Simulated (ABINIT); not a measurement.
# Mo (Im-3m): electron-phonon coupling, part 2 of 5

Wanted: the coupling constant λ of Mo (Im-3m) at ambient pressure.

ABINIT 10.8.3; DFT PBE, scalar-relativistic, plane waves, PseudoDojo norm-conserving pseudopotentials.

So far. Step 3 (Relaxation): The volume changes by +1.4 % in this run and stands +1.4 % from the first cell. Step 4 (Self-consistent run for the response): The cell stands at -0.57 GPa: the relaxation ran with a smoothed and higher cutoff, and the difference is a stress of the finite basis. The relaxed cell has a = 3.161 Å (conventional setting).

## 5. Linear response at Γ

At q = 0 one unit cell holds all displacements. The response is solved for single atoms along the cell's directions, and symmetry skips those that follow from others. The crystal is treated as a metal, which screens a static field, so no field response is asked.

dfpt_gamma.abi

```

# common to the responses
getwfk_filepath "gso_WFK"
kptopt 2
nqpt 1
qpt 0.0 0.0 0.0
asr 0
chneut 0

# displacements
rfphon 1
rfatpol 1 1
rfdir 1 1 1
tolvrs 1.0d-10
prtwf 0
prtpot 1

# basis, mesh and filling
ecut 36.0
ngkpt 12 12 12
nshiftk 1
shiftk 0.0 0.0 0.0
istwfk *1
occopt 7
tsmear 0.01
nband 13
nstep 100
diemac 1000000.0
prtebands 0
prtgsr 0

# cell and atoms
acell 5.173722897 5.173722897 5.173722897
rprim 
    -0.5773502692 0.5773502692 0.5773502692
    0.5773502692 -0.5773502692 0.5773502692
    0.5773502692 0.5773502692 -0.5773502692
ntypat 1
znucl 42
natom 1
typat 1
xred 
    0.0 0.0 0.0
pp_dirpath "./pseudo"
pseudos "Mo.upf"
```

The run is started by

```sh
$ OMP_NUM_THREADS=1 mpirun -n 8 abinit dfpt_gamma.abi > dfpt_gamma.log
```

Numbers of over 12 decimals in the logs are rounded to 6 here.

dfpt_gamma.abo, the main output file:

```text
[banners, grids, parts of the stress and lines that vanish by symmetry left out]
- input  file    -> dfpt_gamma.abi
- output file    -> dfpt_gamma.abo
- root for input  files -> dfpt_gammai
- root for output files -> dfpt_gammao

 Symmetries : space group Im -3 m (#229); Bravais cI (body-center cubic)
================================================================================
 Values of the parameters that define the memory need of the present run (RF).
     intxc =       0      iscf =       7    lmnmax =       6     lnmax =       6
     mgfft =      30  mpssoang =       3    mqgrid =    3001     natom =       1
  nloc_mem =       1    nspden =       1   nspinor =       1    nsppol =       1
      nsym =      48    n1xccc =    2501    ntypat =       1    occopt =       7
   xclevel =       2
-    mband =          13        mffmem =           1         mkmem =         109
-   mkqmem =         109        mk1mem =         109           mpw =        1144
      nfft =       27000          nkpt =         868
- my_mband =          13
================================================================================
================================================================================

--------------------------------------------------------------------------------
------------- Echo of variables that govern the present computation ------------
--------------------------------------------------------------------------------
-
- outvars: echo of selected default values
-   iomode0 =  0 , fftalg0 =312 , wfoptalg0 =  0
-
- outvars: echo of global parameters not present in the input file
-  max_nthreads =    1
-
 -outvars: echo values of preprocessed input variables --------
            acell      5.1737228970E+00  5.1737228970E+00  5.1737228970E+00 Bohr
              amu      9.59400000E+01
              asr           0
           chneut           0
             ecut      3.60000000E+01 Hartree
-          fftalg         312
           istwfk        1    0    0    0    0    0    1    0    0    0
                         0    0    0    0    0    0    0    0    0    0
                         0    0    0    0    0    0    0    0    0    0
                         0    0    0    0    0    0    0    0    0    0
                         0    0    0    0    0    0    0    0    0    0
                       outvar_i_n : Printing only first  50 k-points.
              ixc     -101130
              kpt      0.00000000E+00  0.00000000E+00  0.00000000E+00
                       8.33333333E-02  0.00000000E+00  0.00000000E+00
                       1.66666667E-01  0.00000000E+00  0.00000000E+00
                       2.50000000E-01  0.00000000E+00  0.00000000E+00
                       [...]
                       outvar_i_n : Printing only first  50 k-points.
           kptopt           2
         kptrlatt       12    0    0      0   12    0      0    0   12
          kptrlen      6.20846748E+01
P           mkmem         109
P          mkqmem         109
P          mk1mem         109
            natom           1
            nband          13
           nbdbuf           2
            ngfft          30      30      30
             nkpt         868
             nqpt           1
            nstep         100
             nsym          48
           ntypat           1
              occ      2.000000  2.000000  2.000000  2.000000  2.000000  2.000000
                       2.000000  0.000000  0.000000  0.000000  0.000000  0.000000
                       0.000000
                       2.000000  2.000000  2.000000  2.000000  2.000000  2.000000
                       [...]
                       prtocc : prtvol=0, do not print more k-points.
           occopt           7
        optdriver           1
        prtebands           0
           prtgsr           0
           prtpot           1
            prtwf           0
           rfphon           1
            rprim     -5.7735026920E-01  5.7735026920E-01  5.7735026920E-01
                       5.7735026920E-01 -5.7735026920E-01  5.7735026920E-01
                       5.7735026920E-01  5.7735026920E-01 -5.7735026920E-01
          spgroup         229
           symrel      1  0  0   0  1  0   0  0  1      -1  0  0   0 -1  0   0  0 -1
                      -1 -1 -1   0  0  1   0  1  0       1  1  1   0  0 -1   0 -1  0
                       0  1  0   1  0  0  -1 -1 -1       0 -1  0  -1  0  0   1  1  1
                       0  0  1  -1 -1 -1   1  0  0       0  0 -1   1  1  1  -1  0  0
                       [...]
           tolvrs      1.00000000E-10
            typat      1
              wtk        0.00058    0.00116    0.00116    0.00116    0.00116    0.00116
                         0.00058    0.00116    0.00116    0.00116    0.00116    0.00116
                         0.00116    0.00116    0.00116    0.00116    0.00116    0.00116
                         0.00116    0.00116    0.00116    0.00116    0.00116    0.00116
                       [...]
                       outvars : Printing only first  50 k-points.
            znucl       42.00000

================================================================================

 chkinp: Checking input parameters for consistency.

================================================================================
== DATASET  1 ==================================================================
-   mpi_nproc: 8, omp_nthreads: 1 (-1 if OMP is not activated)

--- !DatasetInfo
iteration_state: {dtset: 1, }
dimensions: {natom: 1, nkpt: 868, mband: 13, nsppol: 1, nspinor: 1, nspden: 1, mpw: 1144, }
cutoff_energies: {ecut:  36.0, pawecutdg:  -1.0, }
electrons: {nelect:   1.40000000E+01, charge:   0.00000000E+00, occopt:   7.00000000E+00, tsmear:   1.00000000E-02, }
meta: {optdriver: 1, rfphon: 1, }
...

 mkfilename: getwfk from: gso_WFK

 Real(R)+Recip(G) space primitive vectors, cartesian coordinates (Bohr,Bohr^-1):
 R(1)= -2.9870503  2.9870503  2.9870503  G(1)=  0.0000000  0.1673892  0.1673892
 R(2)=  2.9870503 -2.9870503  2.9870503  G(2)=  0.1673892  0.0000000  0.1673892
 R(3)=  2.9870503  2.9870503 -2.9870503  G(3)=  0.1673892  0.1673892  0.0000000
 Unit cell volume ucvol=  1.0660746E+02 bohr^3
 Angles (23,13,12)=  1.09471221E+02  1.09471221E+02  1.09471221E+02 degrees
 setup1 : take into account q-point for computing boxcut.

 getcut: wavevector=  0.0000  0.0000  0.0000  ngfft=  30  30  30
         ecut(hartree)=     36.000   => boxcut(ratio)=   2.14685

--- Pseudopotential description ------------------------------------------------
- pspini: atom type   1  psp file is ./pseudo/Mo.upf

   2.23397132E+02                                ecore*ucvol(ha*bohr**3)
--------------------------------------------------------------------------------

 ==>  initialize data related to q vector <==

 The list of irreducible perturbations for this q vector is:
    1)    idir= 1    ipert=   1

================================================================================

 The perturbation idir=   2  ipert=   1 is
 symmetric of a previously calculated perturbation.
 So, its SCF calculation is not needed.

 The perturbation idir=   3  ipert=   1 is
 symmetric of a previously calculated perturbation.
 So, its SCF calculation is not needed.

--------------------------------------------------------------------------------
 Perturbation wavevector (in red.coord.)   0.000000  0.000000  0.000000
 Perturbation : displacement of atom   1   along direction   1
 Found     6 symmetries that leave the perturbation invariant.
 symkpt : the number of k-points, thanks to the symmetries,
 is reduced to   189 .

--------------------------------------------------------------------------------

--------------------------------------------------------------------------------

 dfpt_looppert : total number of electrons, from k and k+q
  fully or partially occupied states are    1.400000E+01 and    1.400000E+01.
 Initialisation of the first-order wave-functions :
  ireadwf=   0

--- !BeginCycle
iteration_state: {dtset: 1, }
solver: {iscf: 7, nstep: 100, nline: 4, wfoptalg: 0, }
tolerances: {tolvrs: 1.00E-10, }
...

     iter   2DEtotal(Ha)        deltaE(Ha) residm    vres2
-ETOT  1  0.632466     -1.860E+03 6.655E+00 8.001E+02
 ETOT  2  1.96225595440183E-02 -6.128E-01 4.853E-02 3.361E+01
 ETOT  3  1.07208329779951E-03 -1.855E-02 5.254E-04 1.960E+00
 ETOT  4  1.79928984266553E-04 -8.922E-04 2.425E-05 3.312E-03
 ETOT  5  1.78293798057894E-04 -1.635E-06 1.262E-05 1.750E-05
 ETOT  6  1.78289654400032E-04 -4.144E-09 4.676E-07 4.034E-08
 ETOT  7  1.78289619157113E-04 -3.524E-11 3.290E-07 1.118E-10
 ETOT  8  1.78289652581043E-04  3.342E-11 1.289E-08 2.157E-12

 At SCF step    8       vres2   =  2.16E-12 < tolvrs=  1.00E-10 =>converged.
================================================================================

 ----iterations are completed or convergence reached----

 Mean square residual over all n,k,spin=   64.169E-13; max=  12.890E-09

 Thirteen components of 2nd-order total energy (hartree) are
 1,2,3: 0th-order hamiltonian combined with 1st-order wavefunctions
     kin0=   1.52991028E+03 eigvalue=   4.77922278E+01  local=  -1.18924466E+03
 4,5,6: 1st-order hamiltonian combined with 1st and 0th-order wfs
 loc psp =  -1.75889732E+03  Hartree=   4.37846546E+02     xc=  -1.16430051E+02
 note that "loc psp" includes a xc core correction that could be resolved
 7,8,9: eventually, occupation + non-local contributions
    edocc=   2.43119493E+02     enl0=   9.07947284E+02   enl1=  -1.96298492E+03
 1-9 gives the relaxation energy (to be shifted if some occ is /=2.0)
   erelax=  -1.86094112E+03
 10,11,12 Non-relaxation  contributions : frozen-wavefunctions and Ewald
 fr.local=   8.98933093E+02 fr.nonlo=   9.81493343E+02  Ewald=   0.00000000E+00
 13,14 Frozen wf xc core corrections (1) and (2)
 frxc 1  =  -5.99723137E+01  frxc 2 =   4.04871791E+01
 Resulting in :
 2DEtotal=    0.1782896528E-03 Ha. Also 2DEtotal=    0.485150860623E-02 eV
    (2DErelax=   -1.8609411228E+03 Ha. 2DEnonrelax=    1.8609413011E+03 Ha)
    (  non-var. 2DEtotal :    1.7813748525E-04 Ha)

================================================================================

 ---- first-order wavefunction calculations are completed ----

 ==> Compute Derivative Database <==

  2nd-order matrix (non-cartesian coordinates, masses not included,
   asr not included )
     j1       j2             matrix element
  dir pert dir pert     real part     imaginary part

   1    1   1    1         0.0001781349         0.0000000000
   1    1   2    1        -0.0000593783         0.0000000000
   1    1   3    1        -0.0000593783         0.0000000000
   1    1   2    3         0.0000000000         0.0000000000
   1    1   3    3         0.0000000000         0.0000000000

   2    1   1    1        -0.0000593783         0.0000000000
   2    1   2    1         0.0001781349         0.0000000000
   2    1   3    1        -0.0000593783         0.0000000000
   2    1   1    3         0.0000000000         0.0000000000
   2    1   3    3         0.0000000000         0.0000000000

   3    1   1    1        -0.0000593783         0.0000000000
   3    1   2    1        -0.0000593783         0.0000000000
   3    1   3    1         0.0001781349         0.0000000000
   3    1   1    3         0.0000000000         0.0000000000
   3    1   2    3         0.0000000000         0.0000000000

   1    3   2    1         0.0000000000         0.0000000000
   1    3   3    1         0.0000000000         0.0000000000

   2    3   1    1         0.0000000000         0.0000000000
   2    3   3    1         0.0000000000         0.0000000000

   3    3   1    1         0.0000000000         0.0000000000
   3    3   2    1         0.0000000000         0.0000000000

  Dynamical matrix, in cartesian coordinates,
   if specified in the inputs, asr has been imposed
     j1       j2             matrix element
  dir pert dir pert     real part    imaginary part

   1    1   1    1         0.0000066549         0.0000000000
   1    1   2    1        -0.0000000000         0.0000000000
   1    1   3    1        -0.0000000000         0.0000000000

   2    1   1    1        -0.0000000000         0.0000000000
   2    1   2    1         0.0000066549         0.0000000000
   2    1   3    1         0.0000000000         0.0000000000

   3    1   1    1         0.0000000000         0.0000000000
   3    1   2    1         0.0000000000         0.0000000000
   3    1   3    1         0.0000066549         0.0000000000

  Phonon wavevector (reduced coordinates) :  0.00000  0.00000  0.00000
 Phonon energies in Hartree :
   6.168668E-06  6.168668E-06  6.168668E-06
 Phonon frequencies in cm-1    :
-  1.353866E+00  1.353866E+00  1.353866E+00

== END DATASET(S) ==============================================================
================================================================================

 -outvars: echo values of variables after computation
            acell      5.1737228970E+00  5.1737228970E+00  5.1737228970E+00 Bohr
           etotal      1.7828965258E-04
            fcart      0.0000000000E+00  0.0000000000E+00  0.0000000000E+00
           strten      0.0000000000E+00  0.0000000000E+00  0.0000000000E+00
================================================================================
```

The job ended after 9.8 s (8 MPI ranks of Arm Neoverse V2, shared host; 77 s of CPU time).

With one atom there are acoustic modes alone, which should vanish; they come out at 1.35 cm⁻¹ in size, the error that the sum rule removes later.

## 6. Phonons on a q mesh

Linear response treats each wavevector of the 4×4×4 mesh in the unit cell; the first-order potentials are kept for the electron-phonon matrix elements.

dfpt_q.abi

```
ndtset 7

# wavevectors
qpt1 0.25 0.0 0.0
qpt2 0.5 0.0 0.0
qpt3 0.25 0.25 0.0
qpt4 0.25 0.25 0.25
qpt5 -0.25 0.25 0.25
qpt6 0.5 0.5 0.25
qpt7 0.5 0.5 0.5

# displacements
getwfk_filepath "gso_WFK"
getwfq_filepath "gso_WFK"
kptopt 3
nqpt 1
rfphon 1
rfatpol 1 1
rfdir 1 1 1
tolvrs 1.0d-10
prtwf 0
prtpot 1

# basis, mesh and filling
ecut 36.0
ngkpt 12 12 12
nshiftk 1
shiftk 0.0 0.0 0.0
istwfk *1
occopt 7
tsmear 0.01
nband 13
nstep 100
diemac 1000000.0
prtebands 0
prtgsr 0

# cell and atoms
acell 5.173722897 5.173722897 5.173722897
rprim 
    -0.5773502692 0.5773502692 0.5773502692
    0.5773502692 -0.5773502692 0.5773502692
    0.5773502692 0.5773502692 -0.5773502692
ntypat 1
znucl 42
natom 1
typat 1
xred 
    0.0 0.0 0.0
pp_dirpath "./pseudo"
pseudos "Mo.upf"
```

The run is started by

```sh
$ OMP_NUM_THREADS=1 mpirun -n 8 abinit dfpt_q.abi > dfpt_q.log
```

dfpt_q.abo, the main output file:

```text
[banners, grids, parts of the stress and lines that vanish by symmetry left out]
- input  file    -> dfpt_q.abi
- output file    -> dfpt_q.abo
- root for input  files -> dfpt_qi
[...]
DATASET    1 : space group Im -3 m (#229); Bravais cI (body-center cubic)
[...]
nfft =       27000          nkpt =        1728
[...]
DATASET    2 : space group Im -3 m (#229); Bravais cI (body-center cubic)
[...]
nfft =       27000          nkpt =        1728
[...]
DATASET    3 : space group Im -3 m (#229); Bravais cI (body-center cubic)
[...]
nfft =       27000          nkpt =        1728
[...]
DATASET    4 : space group Im -3 m (#229); Bravais cI (body-center cubic)
[...]
nfft =       27000          nkpt =        1728
[...]
DATASET    5 : space group Im -3 m (#229); Bravais cI (body-center cubic)
[...]
nfft =       27000          nkpt =        1728
[...]
DATASET    6 : space group Im -3 m (#229); Bravais cI (body-center cubic)
[...]
nfft =       27000          nkpt =        1728
[...]
DATASET    7 : space group Im -3 m (#229); Bravais cI (body-center cubic)
[...]
nfft =       27000          nkpt =        1728
[...]
== DATASET  1 ==================================================================
[...]
cutoff_energies: {ecut:  36.0, pawecutdg:  -1.0, }
[...]
Perturbation : displacement of atom   1   along direction   1
[...]
-ETOT  1   17.598810083598     -2.240E+03 6.712E+00 3.104E+05
 ETOT  2   89.813653328249      7.221E+01 6.919E-01 1.829E+06
 ETOT  3   3.077046     -8.674E+01 1.327E-01 3.707E+03
 ETOT  4   2.893104     -1.839E-01 6.741E-03 2.007E+00
 ETOT  5   2.892872     -2.324E-04 5.840E-04 5.994E-01
[...]
At SCF step   12       vres2   =  1.29E-13 < tolvrs=  1.00E-10 =>converged.
[...]
Perturbation : displacement of atom   1   along direction   2
[...]
-ETOT  1   2.201322     -1.874E+03 6.559E+00 7.930E+02
[...]
At SCF step   12       vres2   =  9.35E-14 < tolvrs=  1.00E-10 =>converged.
[...]
Phonon wavevector (reduced coordinates) :  0.25000  0.00000  0.00000
 Phonon energies in Hartree :
[...]
Phonon frequencies in cm-1    :
-  1.139972E+02  1.328729E+02  1.953286E+02
[...]
== DATASET  2 ==================================================================
[...]
cutoff_energies: {ecut:  36.0, pawecutdg:  -1.0, }
[...]
Perturbation : displacement of atom   1   along direction   1
[...]
-ETOT  1   6.701529     -2.235E+03 6.369E+00 7.835E+03
[...]
At SCF step   11       vres2   =  4.79E-11 < tolvrs=  1.00E-10 =>converged.
[...]
Perturbation : displacement of atom   1   along direction   2
[...]
-ETOT  1   3.886967     -1.889E+03 6.551E+00 7.436E+02
[...]
At SCF step    9       vres2   =  8.78E-12 < tolvrs=  1.00E-10 =>converged.
[...]
Phonon wavevector (reduced coordinates) :  0.50000  0.00000  0.00000
 Phonon energies in Hartree :
[...]
Phonon frequencies in cm-1    :
-  1.495063E+02  1.982558E+02  2.632638E+02
[...]
== DATASET  3 ==================================================================
[...]
cutoff_energies: {ecut:  36.0, pawecutdg:  -1.0, }
[...]
Perturbation : displacement of atom   1   along direction   1
[...]
-ETOT  1   5.840002     -2.048E+03 7.055E+00 8.097E+03
[...]
Perturbation : displacement of atom   1   along direction   3
[...]
-ETOT  1   4.135436     -1.889E+03 6.626E+00 9.297E+02
[...]
Phonon wavevector (reduced coordinates) :  0.25000  0.25000  0.00000
 Phonon energies in Hartree :
[...]
Phonon frequencies in cm-1    :
-  1.855875E+02  1.987633E+02  2.350146E+02
[...]
== DATASET  4 ==================================================================
[...]
cutoff_energies: {ecut:  36.0, pawecutdg:  -1.0, }
[...]
Perturbation : displacement of atom   1   along direction   1
[...]
-ETOT  1   4.944619     -2.062E+03 6.580E+00 8.269E+02
[...]
Phonon wavevector (reduced coordinates) :  0.25000  0.25000  0.25000
 Phonon energies in Hartree :
[...]
Phonon frequencies in cm-1    :
-  2.110151E+02  2.110151E+02  2.110151E+02
[...]
== DATASET  5 ==================================================================
[...]
cutoff_energies: {ecut:  36.0, pawecutdg:  -1.0, }
[...]
Perturbation : displacement of atom   1   along direction   1
[...]
-ETOT  1   7.509808     -2.060E+03 6.933E+00 3.647E+04
[...]
Phonon wavevector (reduced coordinates) : -0.25000  0.25000  0.25000
 Phonon energies in Hartree :
[...]
Phonon frequencies in cm-1    :
-  1.468955E+02  1.468955E+02  2.409377E+02
[...]
== DATASET  6 ==================================================================
[...]
cutoff_energies: {ecut:  36.0, pawecutdg:  -1.0, }
[...]
Perturbation : displacement of atom   1   along direction   1
[...]
-ETOT  1   5.383079     -2.139E+03 6.239E+00 2.613E+03
[...]
Perturbation : displacement of atom   1   along direction   3
[...]
-ETOT  1   5.681693     -1.984E+03 1.324E+01 4.129E+03
[...]
At SCF step   11       vres2   =  6.66E-11 < tolvrs=  1.00E-10 =>converged.
[...]
Phonon wavevector (reduced coordinates) :  0.50000  0.50000  0.25000
 Phonon energies in Hartree :
[...]
Phonon frequencies in cm-1    :
-  1.748267E+02  2.212728E+02  2.344380E+02
[...]
== DATASET  7 ==================================================================
[...]
cutoff_energies: {ecut:  36.0, pawecutdg:  -1.0, }
[...]
Perturbation : displacement of atom   1   along direction   1
[...]
-ETOT  1   3.935814     -2.063E+03 6.416E+00 2.291E+02
[...]
ETOT 10   3.495166      2.137E-11 3.159E-08 1.509E-09
 ETOT 11   3.495166     -1.364E-11 2.323E-09 5.070E-14
 At SCF step   11       vres2   =  5.07E-14 < tolvrs=  1.00E-10 =>converged.
[...]
Phonon wavevector (reduced coordinates) :  0.50000  0.50000  0.50000
 Phonon energies in Hartree :
[...]
Phonon frequencies in cm-1    :
-  1.896423E+02  1.896423E+02  1.896423E+02
[...]
fcart7     0.0000000000E+00  0.0000000000E+00  0.0000000000E+00
       
================================================================================
```

Wall time 13 min (8 MPI ranks).

Numbers from this step:

| Item | Value |
| --- | --- |
| lowest mode on the q mesh (acoustic ones at the zone centre apart) | 114 cm⁻¹ |

Frequencies (cm⁻¹) before the sum rule at the irreducible wavevectors but Γ, which is solved apart; negative means imaginary. Frequencies by wavevector:

| q (fractions) | star | mode 1 | mode 2 | mode 3 |
| --- | --- | --- | --- | --- |
| 0.25 0 0 | 12 | 114 | 132.9 | 195.3 |
| 0.5 0 0 | 6 | 149.5 | 198.3 | 263.3 |
| 0.25 0.25 0 | 24 | 185.6 | 198.8 | 235 |
| 0.25 0.25 0.25 | 2 | 211 | 211 | 211 |
| -0.25 0.25 0.25 | 6 | 146.9 | 146.9 | 240.9 |
| 0.5 0.5 0.25 | 12 | 174.8 | 221.3 | 234.4 |
| 0.5 0.5 0.5 | 1 | 189.6 | 189.6 | 189.6 |

(Part 2 of 5 ends here.)

[Host names and launcher messages were left out of these logs when they were recorded.]

[Logs are printed without paths, hosts, clocks, repeated set-up lines and the standing remarks that a program may print on its own settings, such as how far it seeks lower states.]

[Hosts, paths, dates, database ids (printed as entryN), source tags and the programs' standing remarks are cut or masked in the printed files.]
